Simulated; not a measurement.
## I_Cl in SrCl2 (Fm-3m): charge-transition levels and formation energies

Aim: at which Fermi levels does I_Cl in SrCl2 (Fm-3m) change its charge? The model is a cell of 54 host atoms with 1 Cl taken out and 1 I put in.

Method: place-levels on PBEsol runs: charge-transition levels and formation energies with image-charge correction and potential alignment at the atomic sites.

## 1. Starting point

The cell holds 54 atoms: 18 Sr, 35 Cl and 1 I. Its edges and angles: a = 9.769 Å, b = 14.653 Å, c = 14.653 Å, α = 60.0°, β = 60.0°, γ = 60.0°. It derives from SrCl2 (space group Fm-3m). Nearest the centre at fractional (0.625, 0.417, 0.417): I42 at 0.00 Å, Sr43 at 2.99 Å, Sr13 at 2.99 Å, Sr49 at 2.99 Å, Sr40 at 2.99 Å, Cl5 at 3.45 Å, Cl11 at 3.45 Å, Cl32 at 3.45 Å.

Structure file:

```xyz
54
Lattice="0.0000 6.9077 6.9077 10.3615 0.0000 10.3615 10.3615 10.3615 0.0000" Properties=species:S:1:pos:R:3 pbc="T T T"
Sr    0.0000    0.0000    0.0000
Cl    5.1807    5.1807    5.1807
Cl    1.7269    1.7269    1.7269
Sr    3.4538    3.4538    0.0000
Cl    8.6346    8.6346    5.1807
Cl    5.1807    5.1807    1.7269
Sr    6.9077    6.9077    0.0000
Cl   12.0884   12.0884    5.1807
Cl    8.6346    8.6346    1.7269
Sr    3.4538    0.0000    3.4538
Cl    8.6346    5.1807    8.6346
Cl    5.1807    1.7269    5.1807
Sr    6.9077    3.4538    3.4538
Cl   12.0884    8.6346    8.6346
Cl    8.6346    5.1807    5.1807
Sr   10.3615    6.9077    3.4538
Cl   15.5422   12.0884    8.6346
Cl   12.0884    8.6346    5.1807
Sr    6.9077    0.0000    6.9077
Cl   12.0884    5.1807   12.0884
Cl    8.6346    1.7269    8.6346
Sr   10.3615    3.4538    6.9077
Cl   15.5422    8.6346   12.0884
Cl   12.0884    5.1807    8.6346
Sr   13.8153    6.9077    6.9077
Cl   18.9961   12.0884   12.0884
Cl   15.5422    8.6346    8.6346
Sr    0.0000    3.4538    3.4538
Cl    5.1807    8.6346    8.6346
Cl    1.7269    5.1807    5.1807
Sr    3.4538    6.9077    3.4538
Cl    8.6346   12.0884    8.6346
Cl    5.1807    8.6346    5.1807
Sr    6.9077   10.3615    3.4538
Cl   12.0884   15.5422    8.6346
Cl    8.6346   12.0884    5.1807
Sr    3.4538    3.4538    6.9077
Cl    8.6346    8.6346   12.0884
Cl    5.1807    5.1807    8.6346
Sr    6.9077    6.9077    6.9077
Cl   12.0884   12.0884   12.0884
I     8.6346    8.6346    8.6346
Sr   10.3615   10.3615    6.9077
Cl   15.5422   15.5422   12.0884
Cl   12.0884   12.0884    8.6346
Sr    6.9077    3.4538   10.3615
Cl   12.0884    8.6346   15.5422
Cl    8.6346    5.1807   12.0884
Sr   10.3615    6.9077   10.3615
Cl   15.5422   12.0884   15.5422
Cl   12.0884    8.6346   12.0884
Sr   13.8153   10.3615   10.3615
Cl   18.9961   15.5422   15.5422
Cl   15.5422   12.0884   12.0884
```

Known beforehand: the electronic dielectric constant, 3.02, and the static one, 7.80, from a response run on this crystal (DFPT, PBEsol) at that run's own cell.

The cell's shortest repeat is 9.8 Å.

## 2. What was run first

A transition level is the Fermi level at which two charge states cost the same, so each charge needs its own total energy, at its own relaxed structure.

Random displacements of about 0.05 Å break the site symmetry at the start, so that the relaxation can reach a distorted minimum if there is one. Forces are taken at one point at (¼, ¼, ¼). The cell holds 1 electron more than the neutral one, with a uniform background that keeps it neutral on the whole. The electron count is odd, so at least one spin is unpaired; this run locks the moment at 1 μB.

The sampling was tested on the host first: at the k-points planned (1x1x1 shifted 0.25 0.25 0.25) its energy lies 0.000 eV an atom from the dense-mesh value, under the bound of 0.02 eV set for this test; that bounds the host's error, not the defect's.

One state's input; the others differ in charge, spin, start and seed, and in occupations where the table says so.

Input file qm1_M1.relax/input.yaml:

```yaml
crystal:
  lattice:
    - [0.0, 3.45382961, 3.45382961]
    - [3.45382961, 0.0, 3.45382961]
    - [3.45382961, 3.45382961, 0.0]
  atoms:
    - { symbol: Sr, position: [0.0, 0.0, 0.0] }
    - { symbol: Cl, position: [0.75, 0.75, 0.75] }
    - { symbol: Cl, position: [0.25, 0.25, 0.25] }
  supercell: [2, 3, 3]
  defects: [{ substitution: { at: 41, symbol: I } }]
total_charge: -1
basis:
  ecutwfc: 420
  xc_grid: 2
hamiltonian:
  xc: pbesol
kpoints:
  mp_grid: { grid: [1, 1, 1], shift: [0.25, 0.25, 0.25] }
magnetization:
  spin_polarized: true
  initial_magnetization: 1
  spin_locking: { lock_magnetization: hard }
scf:
  occupations: { method: fixed }
  max_iter: 60
output:
  forces: true
  charged_corrections: { epsilon: 3.02, static_epsilon: 7.8 }
relax:
  f_tol: 0.02
  max_steps: 80
  random_displacement: { amplitude: 0.05, seed: 7785 }
checkpoint:
  write: "../qm1_M1.relax.run"
  compress: false
  write_wavefunctions: true
  write_every: 100000
```

Launch:

```bash
dft run input.yaml --threads 4 --pin off --max-ram 7536MiB --backend cpu --events-out ev --progress --plain --runs-dir out
```

The relaxed structure is kept and the sampling changed to a 2×2×2 shifted mesh.

The run of this state that the levels use, under PBEsol:

Input file qm1_M1.point/input.yaml:

```yaml
crystal:
  checkpoint: "../qm1_M1.relax.run"
  host: checkpoint
total_charge: -1
basis:
  ecutwfc: 420
  xc_grid: 2
hamiltonian:
  xc: pbesol
kpoints:
  mp_grid: { grid: [2, 2, 2], shift: [0.5, 0.5, 0.5] }
magnetization:
  spin_polarized: true
  initial_magnetization: 1
  spin_locking: { lock_magnetization: hard }
scf:
  occupations: { method: fermi_dirac, width: 0.01 }
  max_iter: 60
output:
  forces: true
  eigenvalues: true
  charged_corrections:
    epsilon: 3.02
    static_epsilon: 7.8
    defect_position: [0.625, 0.416667, 0.416667]
  eigenstates: { localisation: true }
  populations: true
  efg: {}
  band_densities: [{ bands: [v1, v1] }, { bands: [c1, c1] }]
  write_density: true
  write_potential: true
  volumetric_format: npy
checkpoint:
  read: "../qm1_M1.relax.run"
  write: "../qm1_M1.point.run"
  compress: false
  write_wavefunctions: false
  write_every: 100000
```

Relaxations under PBEsol at one point at (¼, ¼, ¼); times on 4 threads of Arm Neoverse V2, shared host:

| charge | moment (μB) | occupations | outcome | steps | largest displacement against the far atoms (Å) | time |
| --- | --- | --- | --- | --- | --- | --- |
| −1 | 1 | fixed | converged | 12 | 0.32 | 5.8 min |
| 0 | 0 | fixed | converged | 5 | 0.20 | 67 s |
| +1 | 1 | fixed | not converged | - | - | 2.5 min |
| +1 | 1 | fermi-dirac | converged | 9 | 0.37 | 5.9 min |

Single points under PBEsol at a 2×2×2 shifted mesh; times on 4 threads of Arm Neoverse V2, shared host:

| charge | moment (μB) | occupations | outcome | time |
| --- | --- | --- | --- | --- |
| −1 | 1 | fermi-dirac | converged | 4.2 min |
| 0 | 0 | fermi-dirac | converged | 1.7 min |
| +1 | 1 | fermi-dirac | converged | 3.4 min |

Distances (Å) from I42 to the nearest atoms after relaxation with PBEsol:

| charge | moment (μB) | 1. | 2. | 3. | 4. | 5. | 6. |
| --- | --- | --- | --- | --- | --- | --- | --- |
| −1 | 1 | Sr 3.18 | Sr 3.21 | Sr 3.21 | Sr 3.22 | Cl 3.49 | Cl 3.51 |
| 0 | 0 | Sr 3.16 | Sr 3.17 | Sr 3.17 | Sr 3.17 | Cl 3.51 | Cl 3.52 |
| +1 | 1 | Cl 3.06 | Cl 3.11 | Sr 3.26 | Sr 3.26 | Sr 3.26 | Sr 3.27 |

## 3. Levels against the band edges, PBEsol

A charged cell interacts with its images and the background, and its potential has another zero than the host's. place-levels removes the first by a point-charge model, screened by the static dielectric constant since the ions have relaxed around the charge, and the second by comparing potentials at atoms far from the defect.

The host is a run of the defect-free crystal in the same cutoffs, grids and k-points, so that basis and sampling errors cancel in part in the differences. Its band edges come from a run of the primitive cell that searches the zone for them. The host is run in a cell of 27 atoms on a matching mesh. Chemical potentials are energies per atom of Cl (Cl2 molecule) and I (solid I2 (Cmce)), run with the same functional and cutoff.

Input file levels.point.yaml:

```yaml
host:
  run: host.point.run
  levels_from: { run: edges.point.run }
states: [qm1_M1.point.run, q0.point.run, qp1_M1.point.run]
geometry_from:
  qm1_M1.point.run: qm1_M1.relax.run
  q0.point.run: q0.relax.run
  qp1_M1.point.run: qp1_M1.relax_smeared.run
  host.point.run: host.relax.run
chemical_potentials:
  Cl:
    energy: -1060.711994
    dataset: "<sha256 of the dataset>"
  I:
    energy: -7432.288513
    dataset: <sha256 of the dataset>
epsilon: 3.02
static_epsilon: 7.8
vertical:
  - { from: qm1_M1.point.run, to: qm1_M1.point_neutral.run }
  - { from: qp1_M1.point.run, to: qp1_M1.point_neutral.run }
```

Launch:

```bash
dft place-levels levels.point.yaml -- --threads 4 --pin off --max-ram 7536MiB
```

Numbers of over 12 decimals in the logs are rounded to 6 here.

What it wrote:

```text
[... repeated set-up lines and file paths are left out, and long positions are rounded to six places ...]
(+1/0) 0.289 eV above the valence edge, 4.964 eV under the conduction edge
(0/-1) 5.563 eV above the valence edge, in the conduction band
formation energy of charge +1: +1.563 eV with the Fermi level at the valence edge
formation energy of charge 0: +1.852 eV with the Fermi level at the valence edge
formation energy of charge -1: +7.415 eV with the Fermi level at the valence edge
vertical -1 to 0: no energy, since no alignment is typed
  the change from vertical[0].from (qm1_M1.point.run) to vertical[0].to (qm1_M1.point_neutral.run): by its potential at epsilon 3.02 it stands at 0.265 0.465 0.190, with an rms radius of about 2.7 Å (1.4 1.6 1.6 Å across the planes of the cell's vectors); [...]
vertical +1 to 0: no energy, since no alignment is typed
  the change from vertical[1].from (qp1_M1.point.run) to vertical[1].to (qp1_M1.point_neutral.run): by its potential at epsilon 3.02 it stands at 0.618 0.411 0.419, with an rms radius of about 2.6 Å (1.6 1.5 1.5 Å across the planes of the cell's vectors); [...]
  edges by pbesol of host.levels_from (edges.point.run), its mesh sampled to repeats of 34.19 Å (the valence edge +0.041 eV and the conduction edge -0.222 eV from those of the host's own run), gap 5.253 eV; the host is sampled to repeats of 25.85 Å
  the defect's cells are sampled to repeats of 25.85 Å, like sampling
  charge +1: -107557.9433 eV with its correction of +0.342 eV, at epsilon 7.8, aligned at sites: +0.1151 eV, mean over 43 atomic sites at or beyond 4.88 Å from the defect at [0.6250, 0.4167, 0.4167], with +0.000000 for the charge's moments and without [...]
  charge 0: +0.000 eV for its dipole among its images, +0.000 omitted
  charge -1: -107545.4641 eV with its correction of +0.040 eV, at epsilon 7.8, aligned at sites: +0.1868 eV, mean over 43 atomic sites at or beyond 4.88 Å from the defect at [0.6250, 0.4167, 0.4167], with +0.000000 for the charge's moments and without [...]
  of states[2] (qp1_M1.point.run): it parts from the run at its places by a charge that spreads by about 1.6 Å along one vector (1.4 Å or more is wide), by its potential at epsilon 3.02, taken for that of held ions (one typed too small widens it), where the [...]
  of states[1] (q0.point.run): its alignment with the host at atomic sites is doubtful: the mean over the far sites moves by -0.0569 eV from their farther parts to their nearer, more than 0.05 eV. [...]
  of states[0] (qm1_M1.point.run): it parts from the run at its places by a charge that spreads by about 1.4 Å along one vector (1.4 Å or more is wide), by its potential at epsilon 3.02, taken for that of held ions (one typed too small widens it), where the [...]
  of vertical[0].from (qm1_M1.point.run): its displacements don't fall off away from the defect: farther atoms stand 0.067 Å off the host's places. [...]
  of vertical[0].to (qm1_M1.point_neutral.run): its displacements don't fall off away from the defect: farther atoms stand 0.067 Å off the host's places. [...]
  of vertical[1].from (qp1_M1.point.run): its displacements don't fall off away from the defect: farther atoms stand 0.062 Å off the host's places. [...]
  of vertical[1].to (qp1_M1.point_neutral.run): its displacements don't fall off away from the defect: farther atoms stand 0.062 Å off the host's places. [...]
```

Run time: 0.29 s. Hardware: 4 threads of Arm Neoverse V2, shared host.

Levels between the charges placed, in eV above the valence top:

|  | gap (eV) | (+1/0) | (0/−1) |
| --- | --- | --- | --- |
| PBEsol | 5.25 | 0.29 | 5.56 |

Corrections by state:

| charge | moment (μB) | image terms and alignment (eV) | band filling (eV) | ε used | over the lowest of its charge, as the program ranks them, band filling apart (eV) |
| --- | --- | --- | --- | --- | --- |
| +1 | 1.0 | 0.342 | - | 7.80 | 0.000 |
| 0 | 0.0 | 0.000 | - | - | 0.000 |
| −1 | 1.0 | 0.040 | - | 7.80 | 0.000 |

The charged structures listed were also run neutral, and place-levels reads from each pair, by the potential or the spins, how wide the charge is by which they differ; that can be the carrier of either run.

| charge | rms radius (Å) | spread where it is widest against the cell (Å) | wide from (Å) | reading |
| --- | --- | --- | --- | --- |
| +1 | 2.6 | 1.56 | 1.38 | wide |
| −1 | 2.7 | 1.43 | 1.38 | wide |

The neutral runs of these pairs need not share the spin of the lowest neutral state, and very wide values only mean spread over the cell.

From the program's caveats on the states, each cut to its opening words:

- charge +1 (1 μB): it parts from the run at its places by a charge that spreads by about 1.6 Å along one vector (1.4 Å or more is wide), by its potential at epsilon 3.02, taken [...]
- charge +1 (1 μB): its alignment with the host at atomic sites is doubtful: the mean over the far sites moves by -0.0511 eV from their farther parts to their nearer, more than [...]
- charge +1 (1 μB): its displacements don't fall off away from the defect: farther atoms stand 0.062 Å off the host's places
- charge +1 (1 μB): flagged: stability check not made
- charge 0: its alignment with the host at atomic sites is doubtful: the mean over the far sites moves by -0.0569 eV from their farther parts to their nearer, more than [...]
- charge 0: its displacements don't fall off away from the defect: farther atoms stand 0.023 Å off the host's places
- charge −1 (1 μB): it parts from the run at its places by a charge that spreads by about 1.4 Å along one vector (1.4 Å or more is wide), by its potential at epsilon 3.02, taken [...]
- charge −1 (1 μB): its alignment with the host at atomic sites is doubtful: the mean over the far sites moves by -0.1003 eV from their farther parts to their nearer, more than [...]
- charge −1 (1 μB): its displacements don't fall off away from the defect: farther atoms stand 0.067 Å off the host's places

Chemical potentials of the elements' reference phases, run alike. Formation energies (elemental references), with the Fermi level at the valence top and at the conduction bottom (gap 5.25 eV):

| charge | at valence top (eV) | at conduction bottom (eV) | correction included (eV) |
| --- | --- | --- | --- |
| +1 | 1.56 | 6.82 | 0.34 |
| 0 | 1.85 | 1.85 | 0.00 |
| −1 | 7.41 | 2.16 | 0.04 |

```
Fermi level (eV)  lowest formation energy (eV)
            0.00                          1.56
            0.48                          1.85
            0.95                          1.85
            1.43                          1.85
            1.91                          1.85
            2.39                          1.85
            2.87                          1.85
            3.34                          1.85
            3.82                          1.85
            4.30                          1.85
            4.78                          1.85
            5.25                          1.85
```

## 4. Results

```
gap of the host                                                             : 5.25 eV (PBEsol)
level (plus 1/0)                                                            : 0.29 eV above the valence top
level (0/minus 1)                                                           : 5.56 eV above the valence top, past the conduction bottom
lowest of the charges placed, just above the valence top (0.02 eV)          : +1
lowest of the charges placed, just below the conduction bottom (0.02 eV)    : 0
lowest formation energy at mid-gap of the charges run, elemental references : 1.85 eV
```

Of the charges placed (−1, 0 and +1), the lowest changes at 0.29 eV (+1/0) above the valence top, in a gap of 5.25 eV. (+1/0) lies nearer to a band edge than the share of the finite-size correction in it (0.34 eV), and that correction holds for a localised charge alone. Charges above +1 were not placed, so these runs say nothing of levels that involve them. States placed: +1 at 1 μB; 0 at 0 μB; −1 at 1 μB. Other spin states or structures, where not listed, weren't placed. I is taken at its element; compounds, which aren't counted here, bound the chemical potentials and would shift these formation energies. The program doubts the alignment of potentials for at least one state, a sign that the cell is small. Limits: PBEsol makes the gap too small and tends to spread out bound carriers; where a gas molecule sets a chemical potential or the host's formation energy, its binding is uncorrected; spin–orbit coupling, which can matter with heavy atoms, is left out.

[Logs are printed without paths, hosts, clocks, repeated set-up lines and the standing remarks that a program may print on its own settings, such as how far it seeks lower states.]

[Hosts, paths, dates, database ids (printed as entryN), source tags and the programs' standing remarks are cut or masked in the printed files.]

[Where a table of states has a column of steps, it counts the stored structures, which are thinned; the runs took as many ionic steps or more.]

[A defect's name tells the site on which it was built; relaxed atoms can leave that site.]

[For some hosts the program warned that the k-mesh of the response run may be too coarse for force constants and the static dielectric constant; such warnings are not shown here.]
